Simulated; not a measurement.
# BiClO (P4/nmm): from the cell to its phonons

Aim: the vibrations of BiClO (P4/nmm), their spectra, and whether the structure is stable.

Method: DFT PBEsol, scalar-relativistic, plane waves, PAW; PAW set soft_1.

Most raw output is cut from this account.

**1. Starting point**

It takes space group P4/nmm (No. 129, tetragonal). The conventional cell has a = 3.886 Å, b = 3.886 Å, c = 7.349 Å, α = 90.00°, β = 90.00°, γ = 90.00°. Bi has 4 O at 2.31 Å and 4 Cl at 3.06 Å nearest. Nearest to Cl lie 4 Bi at 3.06 Å. O has 4 Bi at 2.31 Å nearest. Farther neighbours and most contacts between anions are not listed.

**2. Bringing the structure to rest**

Harmonic phonons are second derivatives at a point where the forces vanish, and they are wanted at zero stress, so atoms and cell are relaxed first.

input.yaml

```yaml
crystal:
  lattice:
    - [3.88551, 0.0, 0.0]
    - [0.0, 3.88551, 0.0]
    - [0.0, 0.0, 7.3489]
  atoms:
    - { symbol: Bi, position: [0.5, 0.0, 0.32904] }
    - { symbol: Bi, position: [0.0, 0.5, 0.67096] }
    - { symbol: Cl, position: [0.0, 0.5, 0.1472] }
    - { symbol: Cl, position: [0.5, 0.0, 0.8528] }
    - { symbol: O, position: [0.0, 0.0, 0.5] }
    - { symbol: O, position: [0.5, 0.5, 0.5] }
kpoints:
  mp_grid: { grid: [6, 6, 4] }
hamiltonian:
  xc: pbesol
  pseudopotentials: { kind: paw, paw: { folder: soft_1 }, xc_functional: pbe }
scf:
  occupations: { method: gaussian, width: 0.02 }
output:
  forces: true
  stress: true
  eigenvalues: true
relax:
  adjacent_minimum: "off"
  f_tol: 0.005
  max_steps: 80
  cell: { stress_tol: 0.05 }
```

Launch:

```bash
$ dft run input.yaml --threads 4 --pin off --max-ram 8192MiB --backend cpu --events-out ev --progress --plain --runs-dir out
```

It took 11 s on 4 threads of Arm Neoverse V1, shared host; peak memory 0.47 GiB.

The steps of the relaxation:

| step | energy less that of the first step (eV) | largest force component (eV/Å) | pressure (GPa) | volume (Å³) |
| --- | --- | --- | --- | --- |
| 1 | 0.0000 | 0.0905 | -0.22 | 110.95 |
| 2 | -0.0003 | 0.1485 | 0.18 | 110.23 |
| 3 | -0.0019 | 0.0174 | -0.04 | 110.69 |
| 4 | -0.0020 | 0.0063 | 0.00 | 110.68 |
| 5 | -0.0020 | 0.0026 | 0.00 | 110.76 |
| 6* | -0.0018 | 0.0026 | 0.00 | 110.76 |

Relaxation steps marked * repeat the geometry before them on a plane-wave basis chosen anew for their cell, so energy and pressure can jump there. Relaxation step 2 was tried and not accepted.

Forces are held to the 16 operations that the run works with; a distortion that breaks them can't arise in this run.

| conventional cell, symmetrised | before | after | change |
| --- | --- | --- | --- |
| a (Å) | 3.886 | 3.880 | -0.1 % |
| b (Å) | 3.886 | 3.880 | -0.1 % |
| c (Å) | 7.349 | 7.357 | +0.1 % |
| volume (Å³/atom) | 18.49 | 18.46 | -0.2 % |

The atoms that moved most (Å, as changes of fractional coordinates times the final cell):

| atom | dx | dy | dz | length |
| --- | --- | --- | --- | --- |
| Cl4 | 0.000 | 0.000 | -0.015 | 0.015 |
| Cl3 | 0.000 | 0.000 | 0.015 | 0.015 |

Numbers from this step:

- pressure: -0.002942 GPa
- gap on the k-mesh: 2.576 eV
- volume per atom: 18.46 Å³
- direct gap on mesh: 2.918 eV

In this step the volume went from 18.49 to 18.46 Å³/atom.

**3. Tight relaxation**

Phonons need a cell at rest on their own settings, so the relaxation is repeated with tight tolerances on forces and stress on the k mesh and occupations of the first response run.

input.yaml, the sections that differ from step 2:

```yaml
crystal:
  lattice:
    - [3.8802054015, 0.0, 0.0]
    - [0.0, 3.8802054015, 0.0]
    - [0.0, 0.0, 7.3565363112]
  atoms:
    - { symbol: Bi, position: [0.5, 0.0, 0.3285801156] }
    - { symbol: Bi, position: [0.0, 0.5, 0.6714198844] }
    - { symbol: Cl, position: [0.0, 0.5, 0.1492846021] }
    - { symbol: Cl, position: [0.5, 0.0, 0.8507153979] }
    - { symbol: O, position: [0.0, 0.0, 0.5] }
    - { symbol: O, position: [0.5, 0.5, 0.5] }
scf:
  occupations: { method: fixed }
relax:
  adjacent_minimum: "off"
  f_tol: 0.001
  max_steps: 60
  cell: { stress_tol: 0.01 }
# kpoints, hamiltonian, output: as in step 2
```

Run time: 10 s. Hardware: 4 threads; peak memory 0.47 GiB; 39 s of CPU time.

The steps of the relaxation:

| step | energy less that of the first step (eV) | largest force component (eV/Å) | pressure (GPa) | volume (Å³) |
| --- | --- | --- | --- | --- |
| 1 | 0.0000 | 0.0026 | 0.00 | 110.76 |
| 2 | 0.0000 | 0.0011 | 0.01 | 110.78 |
| 3 | 0.0001 | 0.0062 | -0.02 | 110.91 |
| 4 | 0.0001 | 0.0069 | 0.00 | 110.87 |
| 5 | 0.0001 | 0.0000 | 0.00 | 110.86 |
| 6* | 0.0000 | 0.0001 | 0.00 | 110.86 |

Relaxation steps marked * repeat the geometry before them on a plane-wave basis chosen anew for their cell, so energy and pressure can jump there.

The run keeps the 16 symmetry operations that it works with, so distortions that break them were not tested.

| conventional cell, symmetrised | before | after | change |
| --- | --- | --- | --- |
| a (Å) | 3.880 | 3.879 | -0.0 % |
| b (Å) | 3.880 | 3.879 | -0.0 % |
| c (Å) | 7.357 | 7.367 | +0.1 % |
| volume (Å³/atom) | 18.46 | 18.48 | +0.1 % |

Final coordinates:

```xyz
6
Lattice="3.8792 0.0000 0.0000 0.0000 3.8792 0.0000 0.0000 0.0000 7.3672" Properties=species:S:1:pos:R:3 pbc="T T T"
Bi    1.9396    0.0000    2.4222
Bi    0.0000    1.9396    4.9450
Cl    0.0000    1.9396    1.1024
Cl    1.9396    0.0000    6.2647
O     0.0000    0.0000    3.6836
O     1.9396    1.9396    3.6836
```

This step gave:

- pressure: 0.001263 GPa
- gap on the k-mesh: 2.575 eV
- volume per atom: 18.48 Å³
- direct gap on mesh: 2.925 eV

The largest force component left is 0.065 meV/Å and the pressure is 0.001 GPa, within the tolerances set. The cell now holds 18.48 Å³/atom.

**4. Modes at Γ**

The zone centre is the only wavevector solved here; it holds the modes that light can see, as far as symmetry allows. No field response is asked.

input.yaml, the sections that differ from step 3:

```yaml
crystal:
  lattice:
    - [3.8792065351, 0.0, 0.0]
    - [0.0, 3.8792065351, 0.0]
    - [0.0, 0.0, 7.3671768569]
  atoms:
    - { symbol: Bi, position: [0.5, 0.0, 0.3287836559] }
    - { symbol: Bi, position: [0.0, 0.5, 0.6712163441] }
    - { symbol: Cl, position: [0.0, 0.5, 0.1496411826] }
    - { symbol: Cl, position: [0.5, 0.0, 0.8503588174] }
    - { symbol: O, position: [0.0, 0.0, 0.5] }
    - { symbol: O, position: [0.5, 0.5, 0.5] }
output:
  eigenvalues: true
phonons:
  method: dfpt
# kpoints, hamiltonian, scf: as in step 3
# relax: removed
```

The job ended after 32 s (4 threads; peak memory 0.89 GiB; 2 min of CPU time).

This step gave:

```
sum-rule residual before enforcement                    : 1.15e-4 eV/Å²
point group                                             : 4/mmm
highest optical mode at the zone centre (no LO-TO term) : 470.9 cm⁻¹
lowest optical zone-centre mode                         : 70.51 cm⁻¹
```

Without the LO-TO term. Patterns of degenerate modes are one choice out of their space. Modes at Γ, with each element's share of the kinetic energy:

| mode | frequency (cm⁻¹) | symmetry | Bi % | Cl % | O % |
| --- | --- | --- | --- | --- | --- |
| 1 | 0.0 | acoustic | 80 | 14 | 6 |
| 2 | 0.0 | acoustic | 80 | 14 | 6 |
| 3 | 0.0 | acoustic | 80 | 14 | 6 |
| 4 | 70.5 | Eg | 100 | 0 | 0 |
| 5 | 70.5 | Eg | 100 | 0 | 0 |
| 6 | 90.0 | Eu | 17 | 81 | 2 |
| 7 | 90.0 | Eu | 17 | 81 | 2 |
| 8 | 128.5 | A2u | 15 | 84 | 0 |
| 9 | 141.9 | A1g | 72 | 28 | 0 |
| 10 | 142.2 | Eg | 0 | 100 | 0 |
| 11 | 142.2 | Eg | 0 | 100 | 0 |
| 12 | 191.9 | A1g | 28 | 72 | 0 |
| 13 | 292.1 | Eu | 3 | 6 | 91 |
| 14 | 292.1 | Eu | 3 | 6 | 91 |
| 15 | 392.9 | B1g | 0 | 0 | 100 |
| 16 | 442.9 | Eg | 0 | 0 | 100 |
| 17 | 442.9 | Eg | 0 | 0 | 100 |
| 18 | 470.9 | A2u | 4 | 2 | 94 |

Displacements in mode 4 (70.5 cm⁻¹), the largest set to 1:
```
Bi1 -0.75  1.00  0.00
Bi2  0.75 -1.00  0.00
Cl3 -0.01  0.01  0.00
Cl4  0.01 -0.01  0.00
O5  -0.06 -0.08  0.00
O6   0.06  0.08  0.00
```

Displacements in mode 13 (292.1 cm⁻¹), the largest set to 1:
```
Bi1  0.00 -0.05  0.00
Bi2  0.00 -0.05  0.00
Cl3  0.00 -0.17  0.00
Cl4  0.00 -0.17  0.00
O5   0.00  1.00  0.00
O6   0.00  1.00  0.00
```

Before it was imposed, the acoustic sum rule was missed by 1.2e-4 eV/Å². Small misses are needed for a sound result but don't prove that mesh and cutoff are converged. The lowest optical mode is real, 70.5 cm⁻¹.

**5. What came out**

| Property | Result |
| --- | --- |
| space group after relaxation (within 0.01 Å) | P4/nmm |
| volume per atom | 18.5 Å³ |
| gap on the k-mesh | 2.58 eV |
| highest optical mode at the zone centre (no LO-TO term) | 471 cm⁻¹ |
| lowest optical zone-centre mode | 70.5 cm⁻¹ |
| imaginary modes at Γ (the only wavevector solved) | none |

In words: The structure is stable against zone-centre distortions, since no mode there is imaginary; other wavevectors were not solved, so zone-boundary instabilities are untested. Without the field, the optical modes at Γ span 71 to 471 cm⁻¹. No dispersion was computed. The highest mode in this list at Γ, 470.9 cm⁻¹, is mostly motion of O (94 % of the kinetic energy). Spin-orbit coupling is left out, which can matter for the heavy elements here. The PAW files were made for PBE and serve the other functionals too. These are harmonic frequencies at zero temperature: anharmonic shifts, linewidths and thermal expansion are left out.

[Logs are printed without paths, hosts, clocks, repeated set-up lines and the standing remarks that a program may print on its own settings, such as how far it seeks lower states.]

[Hosts, paths, dates, database ids (printed as entryN), source tags and the programs' standing remarks are cut or masked in the printed files.]
